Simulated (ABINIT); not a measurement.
YOF (P4/nmm), treated twice.

It takes space group P4/nmm (No. 129, tetragonal). Conventional cell: a = 3.832 Å, b = 3.832 Å, c = 5.447 Å, α = 90.00°, β = 90.00°, γ = 90.00°. Nearest to Y lie 4 O at 2.24 Å and 4 F at 2.48 Å. Nearest to O lie 4 Y at 2.24 Å. Nearest to F lie 4 Y at 2.48 Å. Farther neighbours and most contacts between anions are not listed.

```cif
data_structure
_symmetry_space_group_name_H-M 'P 1'
_symmetry_Int_Tables_number 1
_cell_length_a 3.8323
_cell_length_b 3.8323
_cell_length_c 5.4467
_cell_angle_alpha 90.000
_cell_angle_beta 90.000
_cell_angle_gamma 90.000
_cell_volume 79.99
loop_
_atom_site_label
_atom_site_type_symbol
_atom_site_fract_x
_atom_site_fract_y
_atom_site_fract_z
_atom_site_occupancy
Y1 Y 0.50000 0.00000 0.71148 1
Y2 Y 0.00000 0.50000 0.28852 1
O3 O 0.00000 0.00000 0.50000 1
O4 O 0.50000 0.50000 0.50000 1
F5 F 0.50000 0.50000 0.00000 1
F6 F 0.00000 0.00000 0.00000 1
```

The cell and positions are those that the Materials Project relaxed with its own functionals (PBE, PBE+U or r2SCAN), kept fixed.

The first (ABINIT, G0W0 on LDA, norm-conserving files, 4×4×2 mesh, 98 bands, screening to 130.6 eV, Godby-Needs plasmon pole) moved the gap on the mesh from 4.82 eV to 6.64 eV.

Q: What gap does the second give (ABINIT, evGW on LDA, norm-conserving files, 4×4×2 mesh, 98 bands, screening to 130.6 eV, Godby-Needs plasmon pole, carried to self-consistency)?

7.38 eV, that is +0.74 eV from the first. Updating W too weakens the screening and widens the gap further.

The 4×4×2 mesh is coarse for this cell, which bears on the long-range parts of exchange and screening.

In the updated screening the q = 0 part is built from Kohn-Sham bands under a rigid shift, the other q from the quasiparticle levels.

Measured cost of this study's runs, whether or not they are used above (ABINIT, LDA, YOF, 6 atoms, cutoff 36 Ha), all on 4 MPI ranks of Arm Neoverse V2, shared host:

| run | k-mesh | bands | screening cutoff | frequencies | runs | wall time |
| --- | --- | --- | --- | --- | --- | --- |
| SCF | 6×6×4 | – | – | – | 1 | 55 s |
| states at fixed density | 4×4×2 | 106 | – | – | 1 | 44 s |
| screening | 4×4×2 | 98 | 4.8 Ha | plasmon pole | 1 | 76 s |
| G0W0 self-energy | 4×4×2 | 98 | 4.8 Ha | plasmon pole | 1 | 13 s |
| screening, one cycle | 4×4×2 | 98 | 4.8 Ha | plasmon pole | 6 | 25 to 55 s each |
| evGW self-energy, one cycle | 4×4×2 | 98 | 4.8 Ha | plasmon pole | 3 | 5 to 5.2 min each |

Each time is that of one step. Some steps read the files of earlier runs, which need not all be listed here.

[Paths, hosts, dates, memory and timing lines, banners, echoed tables and standing remarks are left out of the program output.]

[Logs are printed without paths, hosts, clocks, repeated set-up lines and the standing remarks that a program may print on its own settings, such as how far it seeks lower states.]

[Runs of the session that timed out or met a known fault of the program may be left out.]

[Hosts, paths, dates, database ids (printed as entryN), source tags and the programs' standing remarks are cut or masked in the printed files.]

[G0W0 gaps are taken among the corrected bands and points alone; a level outside them can change the order at an edge.]

[Where the unnamed code stands beside ABINIT at settings called matched, ABINIT's density can come from a denser mesh and the files from another edition; pairs whose starting gaps differed by over 0.03 eV were left out, so agreement reads better than it is.]
